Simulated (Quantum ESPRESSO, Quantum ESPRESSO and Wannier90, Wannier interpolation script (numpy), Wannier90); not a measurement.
## Turning the moments of VRu

Aim: see how the Hall vector of VRu follows the direction of the moments.

Calculated with Quantum ESPRESSO and Wannier90; PBE, plane waves, spinors with spin–orbit coupling; Wannier interpolation.

### Step 1. Starting point

The structure is tetragonal, space group P4/mmm (No. 123). The conventional cell has a = 2.944 Å, b = 2.944 Å, c = 3.126 Å, α = 90.00°, β = 90.00°, γ = 90.00°. V has 8 Ru at 2.60 Å nearest. Nearest to Ru lie 8 V at 2.60 Å. Farther neighbours are not listed.

The cell is taken from the Crystallography Open Database. 

### Step 2. Self-consistent run, Quantum ESPRESSO

Anomalous and spin Hall currents need spin–orbit coupling here, so the states are spinors from the start. The run fixes the density and the energy scale for the windows of the Wannier step. With the coupling on, the direction of the moments lowers the symmetry and decides which components may be finite.

Starting order: parallel moments, majority spin along (0.00, 0.00, 1.00).

scf.in reads:

```
&control
  calculation = 'scf', prefix = 'w', outdir = './tmp', pseudo_dir = './pseudo'
/
&system
  ibrav = 0, nat = 2, ntyp = 2
  ecutwfc = 71
  occupations = 'smearing', smearing = 'fd', degauss = 0.003675
  nbnd = 55
  noncolin = .true., lspinorb = .true.
  starting_magnetization(1) = 0.173, angle1(1) = 0.0000, angle2(1) = 0.0000
  starting_magnetization(2) = 0.141, angle1(2) = 0.0000, angle2(2) = 0.0000
/
&electrons
  conv_thr = 1e-09, mixing_beta = 0.4, mixing_mode = 'plain', electron_maxstep = 100
/
CELL_PARAMETERS angstrom
 2.94400000 0.00000000 0.00000000
 0.00000000 2.94400000 0.00000000
 0.00000000 0.00000000 3.12600000
ATOMIC_SPECIES
 V 1.0 V.upf
 Ru 1.0 Ru.upf
ATOMIC_POSITIONS crystal
 V 0.50000000 0.50000000 0.50000000
 Ru 0.00000000 0.00000000 0.00000000
K_POINTS automatic
 7 7 7 0 0 0
```

Run with:

```
> OMP_NUM_THREADS=1 mpirun -n 4 pw.x -nk 4 -in scf.in > scf.out
```

Log:

```text
[excerpt: banner, timings and solver notes left out]
Program PWSCF v.7.5 starts
     bravais-lattice index     =            0
     lattice parameter (alat)  =       5.5634  a.u.
     unit-cell volume          =     182.8358 (a.u.)^3
     number of atoms/cell      =            2
     number of atomic types    =            2
     number of electrons       =        29.00
     number of Kohn-Sham states=           55
[...]
Called by *egterg:
     Called by h_psi:
                                        0.00s GPU  (     584 calls)
     General routines
     Parallel routines
=------------------------------------------------------------------------------=
   JOB DONE.
=------------------------------------------------------------------------------=
=------------------------------------------------------------------------------=
   JOB DONE.
=------------------------------------------------------------------------------=
[key lines of the parts left out:]
total magnetization       =     0.00     0.00     0.37 Bohr mag/cell
!    total energy              =    -349.78517715 Ry
the Fermi energy is    20.7750 ev
convergence has been achieved in  19 iterations
```

The job ended after 34 s (4 MPI ranks of Intel Xeon Platinum 8488C (Sapphire Rapids), shared host; 2.3 min of CPU time).

Numbers from this step:

| Item | Value |
| --- | --- |
| Fermi energy | 20.77 eV |
| magnetization | 0, 0, 0.37 μB |
| absolute magnetization | 0.46 μB |

The largest moment ends at 0.36 μB, far under the largest typed one.

### Step 3. States on the Wannier mesh

This interface needs every point of a uniform mesh, without symmetry, and many empty states for the outer window.

nscf.in reads:

```
&control
  calculation = 'nscf', prefix = 'w', outdir = './tmp', pseudo_dir = './pseudo', verbosity = 'low'
/
&system
  ibrav = 0, nat = 2, ntyp = 2
  ecutwfc = 71
  occupations = 'smearing', smearing = 'fd', degauss = 0.003675
  nbnd = 90
  noncolin = .true., lspinorb = .true.
  starting_magnetization(1) = 0.173, angle1(1) = 0.0000, angle2(1) = 0.0000
  starting_magnetization(2) = 0.141, angle1(2) = 0.0000, angle2(2) = 0.0000
  nosym = .true., noinv = .true.
/
&electrons
  conv_thr = 1e-09, mixing_beta = 0.4, mixing_mode = 'plain', electron_maxstep = 100, diago_full_acc = .true.
/
CELL_PARAMETERS angstrom
 2.94400000 0.00000000 0.00000000
 0.00000000 2.94400000 0.00000000
 0.00000000 0.00000000 3.12600000
ATOMIC_SPECIES
 V 1.0 V.upf
 Ru 1.0 Ru.upf
ATOMIC_POSITIONS crystal
 V 0.50000000 0.50000000 0.50000000
 Ru 0.00000000 0.00000000 0.00000000
K_POINTS crystal
125
 0.0000000000 0.0000000000 0.0000000000 0.00800000
 0.0000000000 0.0000000000 0.2000000000 0.00800000
 0.0000000000 0.0000000000 0.4000000000 0.00800000
 ... (the rest of the uniform mesh)
```

Run with:

```
> OMP_NUM_THREADS=1 mpirun -n 4 pw.x -nk 4 -in nscf.in > nscf.out
```

Log:

```text
[excerpt: banner, timings and solver notes left out]
[banner, memory and clock lines left out]
     bravais-lattice index     =            0
     lattice parameter (alat)  =       5.5634  a.u.
     unit-cell volume          =     182.8358 (a.u.)^3
     number of atoms/cell      =            2
     number of atomic types    =            2
     number of electrons       =        29.00
     number of Kohn-Sham states=           90
     kinetic-energy cutoff     =      71.0000  Ry
     charge density cutoff     =     284.0000  Ry
[...]
new r_m :   0.3647 (alat units)  2.0292 (a.u.) for type    2
     The potential is recalculated from file :
     ./tmp/w.save/charge-density
     Starting wfcs are   40 randomized atomic wfcs +   50 random wfcs
     Band Structure Calculation
     End of band structure calculation
     Number of k-points >= 100: set verbosity='high' to print the bands.
     the Fermi energy is    20.7910 ev
     (compare with:    20.7750 eV, computed in scf)
     XML data file, pseudopotentials, collected wavefunctions
                                        0.00s GPU  (    1187 calls)
                                        0.00s GPU  (    1187 calls)
```

It took 83 s on 4 MPI ranks.

### Step 4. Overlaps, projections and spin matrices

Overlaps between neighbouring points give spreads and the position operator; the spin matrices serve the spin current.

pw2wan.in reads:

```
&inputpp
  outdir = './tmp', prefix = 'w', seedname = 'w'
  write_mmn = .true., write_amn = .true., write_spn = .true., spn_formatted = .true.
/
```

Run with:

```
> OMP_NUM_THREADS=1 mpirun -n 4 pw2wannier90.x -in pw2wan.in > pw2wannier90.out
```

Log:

```text
[excerpt: banner, timings and solver notes left out]
[banner, memory and clock lines left out]
     Reading nscf_save data
     ./tmp/w.save/
     IMPORTANT: XC functional enforced from input :
     Exchange-correlation= PBE
                           (   1   4   3   4   0   0   0)
     Any further DFT definition will be discarded
     Please, verify this is what you really want
     Reading collected, re-writing distributed wavefunctions
      Spin CASE ( non-collinear )
  Wannier mode is: standalone
  -----------------
  *** Reading nnkp
  -----------------
[...]
0.500000    0.500000    0.530910  1  1  1    1.000000
[... cut ...]
  *** Compute  A projections
  Number of local k points =      125
  AMN calculated
  ---------------
  *** Compute  M
  ---------------
  Number of local k points =      125
  MMN calculated
  ------------------
  *** Compute  Spin
  ------------------
  Number of local k points =      125
  SPIN calculated
  *** Orbital terms are not computed
  *** SHC terms are not computed
  ----------------
  *** Write bands
  ----------------
  *** Plot info is not printed
  *** Parity info is not printed
  ------------
  *** Stop pp
  ------------
     Internal routines:
     Internal routines:
```

Wall time 24 s (4 MPI ranks).

### Step 5. Wannier90

The subspace is chosen for smoothness across the zone with the frozen states kept; with no localisation steps the functions are the projections of the trial orbitals on that subspace.

w.win reads:

```
num_wann = 36
num_bands = 74
exclude_bands = 1-16
dis_win_max = 67.69
dis_froz_max = 23.77
dis_num_iter = 100
dis_conv_tol = 1e-7
dis_mix_ratio = 0.8
num_iter = 0
conv_tol = 1e-6
conv_window = 4
num_print_cycles = 50
guiding_centres = true
spinors = true
spn_formatted = true
write_u_matrices = true
begin projections
f=0.500000,0.500000,0.500000:s;p;d
f=0.000000,0.000000,0.000000:s;p;d
end projections
begin unit_cell_cart
ang
 2.94400000 0.00000000 0.00000000
 0.00000000 2.94400000 0.00000000
 0.00000000 0.00000000 3.12600000
end unit_cell_cart
begin atoms_frac
V 0.50000000 0.50000000 0.50000000
Ru 0.00000000 0.00000000 0.00000000
end atoms_frac
mp_grid = 5 5 5
begin kpoints
 0.0000000000 0.0000000000 0.0000000000
 0.0000000000 0.0000000000 0.2000000000
 0.0000000000 0.0000000000 0.4000000000
 ... (the rest of the uniform mesh)
end kpoints
```

Run with:

```
> OMP_NUM_THREADS=1 mpirun -n 4 wannier90.x w > wannier90.out
```

Log:

```text
[excerpt: banners, tables of k-points and intermediate centres left out]
                                    SYSTEM
                                    ------
                              Lattice Vectors (Ang)
                    a_1     2.944000   0.000000   0.000000
                    a_2     0.000000   2.944000   0.000000
                    a_3     0.000000   0.000000   3.126000
                   Unit Cell Volume:      27.09347  (Ang^3)
                        Reciprocal-Space Vectors (Ang^-1)
                    b_1     2.134234   0.000000   0.000000
[...]
 All done: wannier90 exiting
```

This step gave:

- gauge-invariant spread: 26.22 Å²
- diagonal spread: 3.83e-5 Å²
- off-diagonal spread: 19.20 Å²
- total spread: 45.42 Å²

### Step 6. Interpolation on dense meshes

Now the model is summed over the zone. Several meshes show the convergence; the finer ones use the symmetry of the state to skip equivalent points.

A script takes Wannier90's subspace and gauge as they are, with no iterations of its own, and reads the exact spin matrices. Pairs of states closer than 0.02 eV are damped in the spin and orbital sums (the key broadening serves the optics alone). Meshes are rounded to multiples of the Wannier mesh, and the results are averaged over the point group, which imposes its zeros and equalities. The key l_leaves_out drops the listed p shells from the orbital operator. Vectors are given as (σ_yz, σ_zx, σ_xy). The axis is that of the majority spin, which the programs print as a positive magnetization (up less down electrons); the magnetic moment of electrons points against their spin, so papers that count along it give the other sign.

berry.in reads:

```
seed = w
model = wannier90
reduce_mesh = true
fermi_energy = 20.77499
temperature = 100
threads = 4
electrons = 13
moments = 0.000 0.000 0.362  0.000 -0.000 -0.032
meshes = 35 35 35  70 70 70  105 105 105
outer_window = 12.63 67.69
frozen_window = 12.63 23.77
l_leaves_out = 2 5  # p shells of the metals
broadening = 0.2
plane = -0.5 -0.5 -0.0  1 0 0  0 1 0
plane_points = 61
node_window = 0.2
node_mesh = 14
```

Run with:

```
> python berry.py berry.in
```

Log:

```text
Wannier interpolation of Berry-phase quantities

 bands 74, functions 36, k-points 125 (5 5 5), neighbours 6
 states in the outer window: 68 to 73; frozen: 20 to 24
 subspace: Omega_I = 26.2197 A^2 [...]; least singular value of the projections 1.16e-01; [...]; share on the trial orbitals 0.9895
 total spread 45.4194 A^2
   n      centre (A)                     spread (A^2)
   1    1.4720    1.4720    1.5630     1.8907
   2    1.4720    1.4720    1.5630     1.9008
   3    1.4720    1.4720    1.5630     1.8638
   4    1.4720    1.4720    1.5630     1.8675
   5    1.4720    1.4720    1.5630     1.8050
   6    1.4720    1.4720    1.5630     1.8154
[...]
sums are averaged over 16 operations of the point group (8 with time reversal)
 Fermi level of the model for 13 electrons at 100 K: 20.7891 eV (+14 meV from the typed one)
 model ready after 21 s

 anomalous Hall conductivity at the Fermi level (S/cm)
   mesh            T = 0: yz          zx          xy    |  T: yz          zx          xy       seconds   points summed
   35   35   35          0.0         0.0      -512.8  |         0.0         0.0      -476.6      32.0     42875
   70   70   70          0.0         0.0      -557.6  |         0.0         0.0      -472.5      27.4     36000
  105  105  105          0.0         0.0      -370.6  |         0.0         0.0      -444.0      67.6     90750
 mesh 35 35 35: spin Hall z:xy x:yz y:zx     237.4    -344.3     -22.8; orbital    3958.5    3395.8    3049.7; Nernst   0.000   0.000   0.945
 mesh 70 70 70: spin Hall z:xy x:yz y:zx     241.6    -285.8     -46.6; orbital    3969.6    3431.3    3056.7; Nernst   0.000   0.000   1.405
 mesh 105 105 105: spin Hall z:xy x:yz y:zx     212.2    -310.6     -73.6; orbital    3985.0    3422.2    3069.2; Nernst   0.000   0.000   1.351
 largest part removed by the averaging on the shifted mesh 35 35 35 (noise of model and mesh): ahc 5, shc 107, ohc 78

 at the Fermi level, T = 100 K: states below 13.000, density of states 3.566 /eV a cell
 anomalous Nernst conductivity yz zx xy (A/(m K)):     0.000     0.000     1.351
 plasma energies xx yy zz (eV):    6.193    6.193    5.554
 spin moment of the model (muB):    0.000    0.000    0.425
 orbital moment about the atoms (muB):   0.0000   0.0000  -0.0048
 spin Hall conductivity ((hbar/e) S/cm); rows current, columns field
   x         0.0        0.0        0.0
             0.0        0.0     -310.6
             0.0       73.6        0.0
   y         0.0        0.0      310.6
             0.0        0.0        0.0
           -73.6        0.0        0.0
   z         0.0      212.2        0.0
          -212.2        0.0        0.0
             0.0        0.0        0.0
 orbital (atom-centred) Hall conductivity ((hbar/e) S/cm); rows current, columns field
   x         0.0        0.0        0.0
             0.0        0.0     3422.2
             0.0    -3069.2        0.0
   y         0.0        0.0    -3422.2
             0.0        0.0        0.0
          3069.2        0.0        0.0
   z         0.0     3985.0        0.0
         -3985.0        0.0        0.0
             0.0        0.0        0.0
[...]
curvature map on 61 x 61 points: largest |Omega| x y z (A^2)        0.0        0.0       79.5

 touching points of neighbouring bands within 0.2 eV: 40 found (11 s; the search isn't exhaustive)
    k (fractional)              lower band  E-EF (eV)  Chern number
   0.4364  -0.1929   0.1536       13      -0.059 line or unresolved
  -0.1929   0.4364   0.1536       13      -0.059 line or unresolved
   0.2239  -0.1390   0.5000       15       0.148 line or unresolved
  -0.1390   0.2239   0.5000       15       0.148 line or unresolved
   0.2931   0.0000   0.2306       14      -0.043 line or unresolved
   0.0000   0.2931   0.2306       14      -0.043 line or unresolved
  -0.0500   0.0190   0.5000       16       0.053 line or unresolved
   0.2174  -0.1420   0.5000       13      -0.075 line or unresolved
  -0.1420   0.2174   0.5000       13      -0.075 line or unresolved
   0.4364  -0.1929  -0.1536       13      -0.059 line or unresolved
  -0.1929   0.4364  -0.1536       13      -0.059 line or unresolved
   0.4850   0.1955   0.0000       14      -0.004 line or unresolved
   0.1955   0.4850   0.0000       14      -0.004 line or unresolved
  -0.2120  -0.1867  -0.5000       13       0.085 line or unresolved
  -0.1881   0.0000  -0.2331       14       0.098 line or unresolved
   0.0000  -0.1881  -0.2331       14       0.098 line or unresolved
   0.1841  -0.5000  -0.1609       13      -0.135 line or unresolved
  -0.5000   0.1841  -0.1609       13      -0.135 line or unresolved
   0.0000  -0.2931   0.2306       14      -0.043 line or unresolved
  -0.2931   0.0000   0.2306       14      -0.043 line or unresolved
  -0.2931   0.0000  -0.2306       14      -0.043 line or unresolved
   0.0000  -0.2931  -0.2306       14      -0.043 line or unresolved
   0.0000  -0.1881   0.2331       14       0.098 line or unresolved
  -0.1881   0.0000   0.2331       14       0.098 line or unresolved
   0.2169   0.1486  -0.5000       13      -0.052 line or unresolved
   0.1486   0.2169  -0.5000       13      -0.052 line or unresolved
  -0.1929  -0.4364   0.1536       13      -0.059 line or unresolved
  -0.4364  -0.1929   0.1536       13      -0.059 line or unresolved
   0.5000   0.0000  -0.2921       15       0.196 line or unresolved
   0.0000   0.5000  -0.2921       15       0.196 line or unresolved
  -0.2693  -0.1272   0.0000       13      -0.112 line or unresolved
  -0.1272  -0.2693   0.0000       13      -0.112 line or unresolved
  -0.3500  -0.1259   0.0000       15      -0.061 line or unresolved
  -0.1259  -0.3500   0.0000       15      -0.061 line or unresolved
   0.0000   0.1881   0.2331       14       0.098 line or unresolved
   0.1881   0.0000   0.2331       14       0.098 line or unresolved
  -0.2716   0.1594   0.0000       15       0.182 line or unresolved
   0.1594  -0.2716   0.0000       15       0.182 line or unresolved
  -0.4364  -0.1929  -0.1536       13      -0.059 line or unresolved
  -0.1929  -0.4364  -0.1536       13      -0.059 line or unresolved

 done after 166 s
```

Wall time 2.8 min (4 threads); peak memory 0.59 GiB; 10 min of CPU time.

The model could not be held against a path, so its sums are not taken as properties.

Read from the output:

```
least singular value of the projections : 0.1158
```

### Step 7. Self-consistent run, Quantum ESPRESSO

The moments are set along another axis, and the chain is run anew.

Starting order: parallel moments, majority spin along (1.00, 0.00, 0.00).

Changes to scf.in since step 2:

```diff
@@ -9,4 +9,4 @@
   noncolin = .true., lspinorb = .true.
-  starting_magnetization(1) = 0.173, angle1(1) = 0.0000, angle2(1) = 0.0000
-  starting_magnetization(2) = 0.141, angle1(2) = 0.0000, angle2(2) = 0.0000
+  starting_magnetization(1) = 0.173, angle1(1) = 90.0000, angle2(1) = 0.0000
+  starting_magnetization(2) = 0.141, angle1(2) = 90.0000, angle2(2) = 0.0000
 /
```

Run with:

```
> OMP_NUM_THREADS=1 mpirun -n 4 pw.x -nk 4 -in scf.in > scf.out
```

Log:

```text
[excerpt: banner, timings and solver notes left out]
[banner, memory and clock lines left out]
     bravais-lattice index     =            0
     lattice parameter (alat)  =       5.5634  a.u.
     unit-cell volume          =     182.8358 (a.u.)^3
     number of atoms/cell      =            2
     number of atomic types    =            2
     number of electrons       =        29.00
[...]
xc contribution           =     -57.03935302 Ry
     ewald contribution        =    -271.21799475 Ry
     total magnetization       =     0.37    -0.00    -0.00 Bohr mag/cell
     absolute magnetization    =     0.45 Bohr mag/cell
     convergence has been achieved in  18 iterations
     XML data file, charge density, pseudopotentials, collected wavefunctions
                                        0.00s GPU  (     909 calls)
                                        0.00s GPU  (     909 calls)
[key lines of the parts left out:]
!    total energy              =    -349.78517600 Ry
the Fermi energy is    20.7752 ev
```

Wall time 50 s (4 MPI ranks); 3.3 min of CPU time.

Numbers from this step:

| Item | Value |
| --- | --- |
| Fermi energy | 20.78 eV |
| magnetization | 0.37, 0, 0 μB |
| absolute magnetization | 0.45 μB |

The largest moment ends at 0.36 μB, far under the largest typed one.

### Step 8. Wannier90

Wannier90 is run for this member, with no localisation steps.

Changes to w.win since step 5:

```diff
@@ -4,3 +4,3 @@
 dis_win_max = 67.69
-dis_froz_max = 23.77
+dis_froz_max = 23.78
 dis_num_iter = 100
```

Run with:

```
> OMP_NUM_THREADS=1 mpirun -n 4 wannier90.x w > wannier90.out
```

Log:

```text
[excerpt: banners, tables of k-points and intermediate centres left out]
                                    SYSTEM
                                    ------
                              Lattice Vectors (Ang)
                    a_1     2.944000   0.000000   0.000000
                    a_2     0.000000   2.944000   0.000000
                    a_3     0.000000   0.000000   3.126000
                   Unit Cell Volume:      27.09347  (Ang^3)
                        Reciprocal-Space Vectors (Ang^-1)
                    b_1     2.134234   0.000000   0.000000
[...]
 All done: wannier90 exiting
```

Numbers from this step:

```
gauge-invariant spread : 26.22 Å²
diagonal spread        : 3.85e-5 Å²
off-diagonal spread    : 19.20 Å²
total spread           : 45.42 Å²
```

(Continued in part 2 of 2.)

[Logs and program files are shortened in this print: banners, set-up blocks, solver, clock and traceback lines can be left out without a mark of their own.]

[Logs are printed without paths, hosts, clocks, repeated set-up lines and the standing remarks that a program may print on its own settings, such as how far it seeks lower states.]

[Hosts, paths, dates, database ids (printed as entryN), source tags and the programs' standing remarks are cut or masked in the printed files.]

[Where a cell is said to come from a database of computed structures, the database is the Materials Project.]

[Lattice constants of own cells that a recipe calls measured were typed without a cited source.]
